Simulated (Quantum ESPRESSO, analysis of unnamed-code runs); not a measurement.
## Vibrations at H_i in LiCl (Fm-3m) from displaced atoms (Quantum ESPRESSO)

Aim: the highest vibrational modes at H_i in LiCl (Fm-3m), charge +1, from forces under small displacements. Model: a cell of 54 host atoms with 1 H put in.

Program: Quantum ESPRESSO 7.5. Level of theory: Quantum ESPRESSO plane-wave DFT, PBE, PseudoDojo 0.4.1 SR PBE standard potentials; relaxation and finite-displacement force constants of a defect supercell. Results are calculated unless marked as measured.

### Step 1. The starting structure

The cell holds 55 atoms: 27 Li, 27 Cl and 1 H. Its edges and angles: a = 10.921 Å, b = 10.921 Å, c = 10.921 Å, α = 60.0°, β = 60.0°, γ = 60.0°. It derives from LiCl. Nearest the centre at fractional (0.417, 0.583, 0.583): H55 at 0.03 Å, Li35 at 1.29 Å, Cl28 at 1.29 Å, Cl34 at 2.85 Å, Cl16 at 2.86 Å, Li47 at 2.87 Å, Li51 at 2.88 Å, Li29 at 2.88 Å. The cell carries charge +1.

The host's cell was relaxed beforehand at this level; the supercell's shortest repeat is 10.9 Å, and it is sampled at the zone centre.

### Step 2. Relaxation

Harmonic modes want a structure without forces; the start is slightly displaced and has no symmetry.

pw.in reads:

```
&CONTROL
  calculation = 'relax'
  prefix = 'pwscf'
  outdir = './tmp'
  pseudo_dir = './pseudo'
  tprnfor = .true.
  disk_io = 'low'
  nstep = 90
  forc_conv_thr = 0.00047
  etot_conv_thr = 0.0001
/
&SYSTEM
  ibrav = 0
  nat = 55
  ntyp = 3
  ecutwfc = 74
  nbnd = 143
  occupations = 'smearing'
  smearing = 'fd'
  degauss = 0.00073499
  tot_charge = 1
  nosym = .true.
/
&ELECTRONS
  conv_thr = 6d-08
  electron_maxstep = 100
  mixing_beta = 0.5
/
&IONS
  ion_dynamics = 'bfgs'
/
ATOMIC_SPECIES
Li     6.9400 Li.upf
Cl    35.4500 Cl.upf
H      1.0080 H.upf
CELL_PARAMETERS angstrom
   0.0000000000    7.7223346920    7.7223346920
   7.7223346920    0.0000000000    7.7223346920
   7.7223346920    7.7223346920    0.0000000000
ATOMIC_POSITIONS crystal
Li     0.0000227045   -0.0005551947    0.0005575842
Cl     0.1661269411    0.1652802003    0.1663232316
Li     0.0007651816   -0.0017212523    0.3351714096
Cl     0.1680916282    0.1659349288    0.4995265164
Li    -0.0010344677    0.0009776484    0.6658937767
Cl     0.1642414284    0.1682030239    0.8331475454
Li    -0.0011946355    0.3309505500   -0.0013101855
Cl     0.1659274883    0.5012660870    0.1649439344
Li    -0.0027780864    0.3312228210    0.3357483218
Cl     0.1672527921    0.4996339679    0.4993196654
Li     0.0000717368    0.3313609037    0.6656669334
Cl     0.1676982859    0.4973998111    0.8343624224
Li     0.0003237147    0.6652093561    0.0013941398
Cl     0.1669443818    0.8331795091    0.1666035191
Li     0.0025834345    0.6667226349    0.3308977949
Cl     0.1691198251    0.8311120103    0.4992161218
Li     0.0033061374    0.6648411560    0.6672461738
Cl     0.1684638836    0.8326562885    0.8316808581
Li     0.3341153265   -0.0009111976    0.0005445038
Cl     0.5000928600    0.1652613883    0.1693680185
Li     0.3328096791    0.0007708627    0.3329570507
Cl     0.5003998437    0.1658857284    0.4984749106
Li     0.3322872737   -0.0015247843    0.6699372258
Cl     0.4994649863    0.1633315688    0.8351249037
Li     0.3349095062    0.3341988087   -0.0017651447
Cl     0.4986546881    0.5006293836    0.1673763935
Li     0.3346402890    0.3311949744    0.3349857082
Cl     0.5005200814    0.4992453320    0.5001647939
Li     0.3324317559    0.3342125313    0.6654042603
Cl     0.5021976490    0.4990709217    0.8334007916
Li     0.3336758351    0.6656639963    0.0009557734
Cl     0.4995395076    0.8349269980    0.1671166709
Li     0.3332841602    0.6634366421    0.3340559039
Cl     0.5008070012    0.8307782968    0.4986015775
Li     0.3345463544    0.6638380917    0.6698139007
Cl     0.5012842886    0.8330066825    0.8324480250
Li     0.6673202307    0.0007109125   -0.0010535668
Cl     0.8317475777    0.1680986191    0.1662445920
Li     0.6658606290    0.0013107538    0.3320911214
Cl     0.8352978646    0.1650765284    0.4999236283
Li     0.6658907245    0.0005455523    0.6662945848
Cl     0.8345271225    0.1661776639    0.8299418782
Li     0.6678603592    0.3287479920    0.0004507749
Cl     0.8325337910    0.5023126684    0.1658239005
Li     0.6662600823    0.3361662864    0.3307547422
Cl     0.8316031943    0.5011980792    0.5016023184
Li     0.6669418115    0.3351921029    0.6644973686
Cl     0.8330404217    0.4987519986    0.8335268118
Li     0.6672546533    0.6685204338   -0.0030698626
Cl     0.8344340372    0.8322585114    0.1674421861
Li     0.6664796965    0.6657654341    0.3328857442
Cl     0.8326698543    0.8334142391    0.4999345541
Li     0.6688283701    0.6677178340    0.6629377314
Cl     0.8332891101    0.8340327852    0.8313300661
H      0.4136855652    0.5859093983    0.5834901122
K_POINTS gamma
```

Launch:

```sh
$ OMP_NUM_THREADS=1 mpirun -n 4 pw.x -in pw.in > pw.out
```

What it wrote:

```text
[shortened: banners, details of potentials and solvers, and blank lines are left out]
     gamma-point specific algorithms are used
     bravais-lattice index     =            0
     lattice parameter (alat)  =      20.6378  a.u.
     unit-cell volume          =    6215.4483 (a.u.)^3
     number of atoms/cell      =           55
     number of atomic types    =            3
     number of electrons       =       270.00
     number of Kohn-Sham states=          143
     kinetic-energy cutoff     =      74.0000  Ry
     charge density cutoff     =     296.0000  Ry
     scf convergence threshold =      6.0E-08
     mixing beta               =       0.5000
     number of iterations used =            8  plain     mixing
     energy convergence thresh.=      1.0E-04
     force convergence thresh. =      4.7E-04
     Exchange-correlation= PBE
                           (   1   4   3   4   0   0   0)
     nstep                     =           90
     crystal axes: (cart. coord. in units of alat)
               a(1) = (   0.000000   0.707107   0.707107 )
               a(2) = (   0.707107   0.000000   0.707107 )
               a(3) = (   0.707107   0.707107   0.000000 )
     PseudoPot. # 1 for Li read from file:
     Li.upf
     Pseudo is Norm-conserving, Zval =  3.0
     PseudoPot. # 2 for Cl read from file:
     Cl.upf
     Pseudo is Norm-conserving + core correction, Zval =  7.0
     PseudoPot. # 3 for H  read from file:
     H.upf
     Pseudo is Norm-conserving, Zval =  1.0
     atomic species   valence    mass     pseudopotential
     Li                3.00     6.94000     Li( 1.00)
     Cl                7.00    35.45000     Cl( 1.00)
     H                 1.00     1.00800     H ( 1.00)
     No symmetry found
     site n.     atom                  positions (alat units)
         1        Li     tau(   1) = (   0.0000017   0.0004103  -0.0003765  )
         2        Cl     tau(   2) = (   0.2344790   0.2350778   0.2343402  )
         3        Li     tau(   3) = (   0.2357849   0.2375430  -0.0006760  )
         4        Cl     tau(   4) = (   0.4705523   0.4720773   0.2361924  )
[...]
number of k points=     1  Fermi-Dirac smearing, width (Ry)=  0.0007
                       cart. coord. in units 2pi/alat
        k(    1) = (   0.0000000   0.0000000   0.0000000), wk =   2.0000000
     Dense  grid:   267230 G-vectors     FFT dimensions: ( 120, 120, 120)
     starting charge     270.8766, renormalised to     270.0000
     Self-consistent Calculation
     iteration #  1     ecut=    74.00 Ry     beta= 0.50
     total energy              =   -1282.66813189 Ry
     estimated scf accuracy    <       0.94916901 Ry
     iteration #  2     ecut=    74.00 Ry     beta= 0.50
     total energy              =   -1282.86689882 Ry
     estimated scf accuracy    <       0.06157407 Ry
     iteration #  3     ecut=    74.00 Ry     beta= 0.50
     total energy              =   -1282.87952343 Ry
     estimated scf accuracy    <       0.01193771 Ry
[...]
estimated scf accuracy    <       0.00000891 Ry
     iteration #  7     ecut=    74.00 Ry     beta= 0.50
     total energy              =   -1282.88227707 Ry
     estimated scf accuracy    <       0.00000138 Ry
     iteration #  8     ecut=    74.00 Ry     beta= 0.50
     total energy              =   -1282.88227761 Ry
     estimated scf accuracy    <       0.00000041 Ry
     iteration #  9     ecut=    74.00 Ry     beta= 0.50
     End of self-consistent calculation
          k = 0.0000 0.0000 0.0000 ( 33462 PWs)   bands (ev):
   -43.5838 -42.5881 -42.3767 -42.3693 -42.3095 -42.2863 -41.7959 -41.7798
   -41.7659 -41.7284 -41.7222 -41.7198 -41.7187 -41.7182 -41.7178 -41.7165
   -41.7147 -41.7108 -41.7088 -41.7013 -41.6899 -41.6828 -41.6762 -41.6599
   -41.6553 -41.6394 -41.6139 -15.9672 -11.6520 -11.4196 -11.4188 -11.3752
[...]
the Fermi energy is     2.3082 ev
!    total energy              =   -1282.88227771 Ry
     estimated scf accuracy    <       0.00000002 Ry
     smearing contrib. (-TS)   =       0.00000000 Ry
     internal energy E=F+TS    =   -1282.88227771 Ry
     The total energy is F=E-TS. E is the sum of the following terms:
     one-electron contribution =    -289.52664156 Ry
     hartree contribution      =     207.63455146 Ry
     xc contribution           =    -335.63946828 Ry
     ewald contribution        =    -865.35071933 Ry
     convergence has been achieved in   9 iterations
     Forces acting on atoms (cartesian axes, Ry/au):
     atom    1 type  1   force =     0.00050259    0.00016357   -0.00026584
     atom    2 type  2   force =     0.00221337    0.00032996    0.00071278
     atom    3 type  1   force =    -0.00411139   -0.00546031    0.00004025
     atom    4 type  2   force =    -0.00032620   -0.00102932   -0.00074714
[...]
Total force =     0.278388     Total SCF correction =     0.000138
     BFGS Geometry Optimization
     Energy error            =      7.7E-02 Ry
     Gradient error          =      1.9E-01 Ry/Bohr
     number of scf cycles    =   1
     number of bfgs steps    =   0
     energy             new  =   -1282.8822777114 Ry
     new trust radius        =       0.1933599193 bohr
     new conv_thr            =       0.0000000600 Ry
ATOMIC_POSITIONS (crystal)
Li               0.0000019800       -0.0005526872        0.0005895171
Cl               0.1660868322        0.1653691529        0.1663859515
Li               0.0007203429       -0.0016736552        0.3348420775
Cl               0.1680419381        0.1659334205        0.4995056716
[...]
Self-consistent Calculation
[...]
k = 0.0000 0.0000 0.0000 ( 33462 PWs)   bands (ev):
[...]
the Fermi energy is     2.4522 ev
!    total energy              =   -1283.06867315 Ry
[...]
convergence has been achieved in   6 iterations
     Forces acting on atoms (cartesian axes, Ry/au):
[...]
Total force =     0.001879     Total SCF correction =     0.000016
[...]
number of scf cycles    =  62
     number of bfgs steps    =  61
     energy             old  =   -1283.0686527315 Ry
     energy             new  =   -1283.0686731467 Ry
     CASE: energy            _new < energy            _old
     new trust radius        =       0.0220468545 bohr
[...]
ATOMIC_POSITIONS (crystal)
[...]
Self-consistent Calculation
     iteration #  1     ecut=    74.00 Ry     beta= 0.50
     total energy              =   -1283.06868572 Ry
     estimated scf accuracy    <       0.00001948 Ry
     iteration #  2     ecut=    74.00 Ry     beta= 0.50
     total energy              =   -1283.06868870 Ry
     estimated scf accuracy    <       0.00000294 Ry
     iteration #  3     ecut=    74.00 Ry     beta= 0.50
     total energy              =   -1283.06868909 Ry
     estimated scf accuracy    <       0.00000052 Ry
     iteration #  4     ecut=    74.00 Ry     beta= 0.50
     total energy              =   -1283.06868915 Ry
     estimated scf accuracy    <       0.00000006 Ry
     iteration #  5     ecut=    74.00 Ry     beta= 0.50
     total energy              =   -1283.06868915 Ry
     estimated scf accuracy    <          2.8E-09 Ry
     iteration #  6     ecut=    74.00 Ry     beta= 0.50
     End of self-consistent calculation
          k = 0.0000 0.0000 0.0000 ( 33462 PWs)   bands (ev):
   -41.9877 -41.9862 -41.9533 -41.9472 -41.9347 -41.9324 -41.8850 -41.8613
   -41.8610 -41.8598 -41.8595 -41.8375 -41.8372 -41.8330 -41.8328 -41.8274
   -41.8205 -41.8064 -41.8057 -41.8052 -41.8047 -41.8043 -41.8040 -41.8031
   -41.8023 -41.7606 -41.7597 -12.8598 -11.9167 -11.6708 -11.3818 -11.3517
[...]
the Fermi energy is     2.4517 ev
!    total energy              =   -1283.06868915 Ry
     estimated scf accuracy    <          3.3E-10 Ry
     smearing contrib. (-TS)   =       0.00000000 Ry
     internal energy E=F+TS    =   -1283.06868915 Ry
     The total energy is F=E-TS. E is the sum of the following terms:
     one-electron contribution =    -291.77586247 Ry
     hartree contribution      =     208.98171955 Ry
     xc contribution           =    -335.71693844 Ry
     ewald contribution        =    -864.55760779 Ry
     convergence has been achieved in   6 iterations
     Forces acting on atoms (cartesian axes, Ry/au):
     atom    1 type  1   force =    -0.00013642    0.00022469    0.00003807
     atom    2 type  2   force =     0.00003313    0.00010513    0.00019231
     atom    3 type  1   force =    -0.00001667    0.00016309   -0.00009407
     atom    4 type  2   force =     0.00012999   -0.00002344    0.00014485
[...]
Total force =     0.001661     Total SCF correction =     0.000025
     Energy error            =      1.6E-05 Ry
     Gradient error          =      3.9E-04 Ry/Bohr
     bfgs converged in  63 scf cycles and  62 bfgs steps
     (criteria: energy <  1.0E-04 Ry, force <  4.7E-04 Ry/Bohr)
     End of BFGS Geometry Optimization
     Final energy             =   -1283.0686891541 Ry
Begin final coordinates
ATOMIC_POSITIONS (crystal)
Li               0.0006035464       -0.0010003782        0.0012795384
Cl               0.1665595940        0.1588071771        0.1728783485
Li              -0.0102210020        0.0101669698        0.3206041441
Cl               0.1666641125        0.1587844741        0.5037648839
[...]
End final coordinates
   JOB DONE.
```

Run time: 29 min. Hardware: 4 MPI ranks of Arm Neoverse V2, shared host; peak memory 1.2 GiB.

The steps of the relaxation (22 of 63):

| step | energy less that of the first step (eV) |
| --- | --- |
| 0 | 0.0000 |
| 3 | -1.7228 |
| 6 | -1.9740 |
| 9 | -2.0680 |
| 12 | -2.1085 |
| 15 | -2.1295 |
| 18 | -2.1736 |
| 21 | -2.2517 |
| 24 | -2.3159 |
| 27 | -2.3954 |
| 30 | -2.4566 |
| 32 | -2.5006 |
| 35 | -2.5125 |
| 38 | -2.5236 |
| 41 | -2.5272 |
| 44 | -2.5301 |
| 47 | -2.5315 |
| 50 | -2.5329 |
| 53 | -2.5339 |
| 56 | -2.5350 |
| 59 | -2.5355 |
| 62 | -2.5363 |

The atoms that moved most (Å):

| atom | dx | dy | dz | length |
| --- | --- | --- | --- | --- |
| H55 | -0.049 | -1.219 | -0.004 | 1.220 |
| Li35 | 0.301 | 0.285 | 0.013 | 0.415 |
| Li33 | -0.279 | -0.287 | 0.024 | 0.401 |
| Cl16 | -0.190 | 0.220 | -0.007 | 0.290 |
| Cl28 | 0.162 | -0.150 | -0.006 | 0.221 |
| Li47 | 0.023 | 0.211 | -0.017 | 0.213 |
| Li5 | 0.193 | 0.053 | -0.001 | 0.200 |
| Li3 | -0.021 | -0.197 | 0.007 | 0.199 |

First to last step the energy falls by 2.536 eV; the largest move, 1.22 Å, is that of H55.

### Step 3. Displaced atoms

Forces at +u and −u give one row of force constants by a central difference; the threshold is tighter, since small differences of forces are read.

5 atoms, the light atom and those nearest to it (Cl16, Cl28, Li33, Li35 and H55) are moved by ±0.015 Å along x, y and z, one at a time: 30 runs. The first:

pw.in reads:

```
&CONTROL
  calculation = 'scf'
  prefix = 'pwscf'
  outdir = './tmp'
  pseudo_dir = './pseudo'
  tprnfor = .true.
  disk_io = 'low'
/
&SYSTEM
  ibrav = 0
  nat = 55
  ntyp = 3
  ecutwfc = 74
  nbnd = 143
  occupations = 'smearing'
  smearing = 'fd'
  degauss = 0.00073499
  tot_charge = 1
  nosym = .true.
/
&ELECTRONS
  conv_thr = 1d-09
  electron_maxstep = 100
  mixing_beta = 0.5
  startingpot = 'file'
  startingwfc = 'file'
/
ATOMIC_SPECIES
Li     6.9400 Li.upf
Cl    35.4500 Cl.upf
H      1.0080 H.upf
CELL_PARAMETERS angstrom
   0.0000000000    7.7223346920    7.7223346920
   7.7223346920    0.0000000000    7.7223346920
   7.7223346920    7.7223346920    0.0000000000
ATOMIC_POSITIONS crystal
Li     0.0006035464   -0.0010003782    0.0012795384
Cl     0.1665595940    0.1588071771    0.1728783485
[... 9 atom lines left out ...]
Cl     0.1684325978    0.4972053098    0.8385847219
[... 3 atom lines left out ...]
Cl     0.1942371312    0.8051393355    0.5025782184
[... 11 atom lines left out ...]
Cl     0.4799713225    0.5190398373    0.5013000374
[... 5 atom lines left out ...]
Cl     0.5023569487    0.8310339611    0.5045232430
Li     0.3343408398    0.6656879951    0.7069190884
[... 19 atom lines left out ...]
H      0.3376305899    0.6614361373    0.5016589042
K_POINTS gamma
```

What it wrote:

```text
[shortened: banners, details of potentials and solvers, and blank lines are left out]
[banner, memory and clock lines left out]
     gamma-point specific algorithms are used
     bravais-lattice index     =            0
     lattice parameter (alat)  =      20.6378  a.u.
     unit-cell volume          =    6215.4483 (a.u.)^3
     number of atoms/cell      =           55
     number of atomic types    =            3
     number of electrons       =       270.00
     number of Kohn-Sham states=          143
     kinetic-energy cutoff     =      74.0000  Ry
     charge density cutoff     =     296.0000  Ry
     scf convergence threshold =      1.0E-09
     mixing beta               =       0.5000
     number of iterations used =            8  plain     mixing
     Exchange-correlation= PBE
                           (   1   4   3   4   0   0   0)
     crystal axes: (cart. coord. in units of alat)
               a(1) = (   0.000000   0.707107   0.707107 )
[...]
The initial density is read from file :
     ./tmp/pwscf.save/charge-density
     Self-consistent Calculation
     iteration #  1     ecut=    74.00 Ry     beta= 0.50
     total energy              =   -1283.06396295 Ry
     estimated scf accuracy    <       0.01689745 Ry
     iteration #  2     ecut=    74.00 Ry     beta= 0.50
[...]
total energy              =   -1283.06864606 Ry
     estimated scf accuracy    <          2.5E-09 Ry
     iteration #  9     ecut=    74.00 Ry     beta= 0.50
[...]
k = 0.0000 0.0000 0.0000 ( 33462 PWs)   bands (ev):
   -41.9946 -41.9835 -41.9562 -41.9501 -41.9290 -41.9289 -41.8848 -41.8640
[...]
the Fermi energy is     2.4351 ev
!    total energy              =   -1283.06864606 Ry
     estimated scf accuracy    <          9.2E-11 Ry
[...]
convergence has been achieved in   9 iterations
     Forces acting on atoms (cartesian axes, Ry/au):
     atom    1 type  1   force =    -0.00017421    0.00021514    0.00003798
[...]
Total force =     0.004941     Total SCF correction =     0.000022
```

Run time: 35 s. Hardware: 4 MPI ranks; peak memory 1.2 GiB.

Force on H55 when it is itself moved (eV/Å):

| move | Fx | Fy | Fz |
| --- | --- | --- | --- |
| −x | 0.0537 | -0.0062 | 0.0013 |
| +x | -0.0447 | -0.0054 | 0.0013 |
| −y | 0.0041 | 0.0434 | 0.0014 |
| +y | 0.0049 | -0.0549 | 0.0013 |
| −z | 0.0045 | -0.0057 | 0.0306 |
| +z | 0.0045 | -0.0057 | -0.0279 |

The 30 runs took 16 min together.

### Step 4. The modes

The force constants among the moved atoms are symmetrised, corrected on the diagonal by the sum over all atoms, weighted by the masses and diagonalised.

Frequencies (cm⁻¹): 68, 108, 114, 117, 121, 162, 163, 290, 292, 310, 333, 342, 732, 946, 965.

The highest, neighbours within 1.3 cm⁻¹ together:

| mode (cm⁻¹) | modes | mostly on | share |
| --- | --- | --- | --- |
| 965 | 1 | H55 | 0.96 |
| 946 | 1 | H55 | 0.98 |
| 732 | 1 | H55 | 0.98 |
| 342 | 1 | 2 Cl atoms | 0.90 |
| 333 | 1 | 2 Li atoms | 0.90 |
| 310 | 1 | 2 Li atoms | 1.00 |
| 292 | 1 | 2 Li atoms | 0.97 |
| 290 | 1 | 2 Li atoms | 0.98 |

With one mass changed (modes that lie mostly on that atom and can be followed):

| atom | new mass (u) | mode (cm⁻¹) | with the new mass (cm⁻¹) | old over new |
| --- | --- | --- | --- | --- |
| H55 | 2.014 | 965 | 698 | 1.382 |
| H55 | 2.014 | 946 | 676 | 1.398 |
| H55 | 2.014 | 732 | 523 | 1.400 |

### Step 5. Results

| Quantity | Value |
| --- | --- |
| atoms displaced | 5 |
| highest modes | 965, 946, 732, 342 cm⁻¹ |
| highest mode lies on | H55, share 0.96 |

The highest mode lies at 965 cm⁻¹, with a share of 0.96 on H55. In the relaxed cell the nearest neighbours of H55 are Cl28 at 1.55 Å, Cl16 at 1.56 Å and Li33 at 2.24 Å. A mass of 2.01 u on H55 moves the 965 cm⁻¹ mode to 698 cm⁻¹, a ratio of 1.382 against 1.414 for the atom alone on a fixed wall. The host's spectrum isn't part of this session; modes inside it are discrete here only because the other atoms are held. The runs told in this session's steps took 45 min of wall time together, on 4 MPI ranks. Limits: harmonic modes at zero temperature, one cell at the zone centre, and PBE's own bond lengths, which move frequencies by a few per cent; hydrogen in a bridge or a short hydrogen bond is strongly anharmonic, and modes on the outer displaced atoms depend on the cut.

[Logs are printed without paths, hosts, clocks, repeated set-up lines and the standing remarks that a program may print on its own settings, such as how far it seeks lower states.]

[Hosts, paths, dates, database ids (printed as entryN), source tags and the programs' standing remarks are cut or masked in the printed files.]
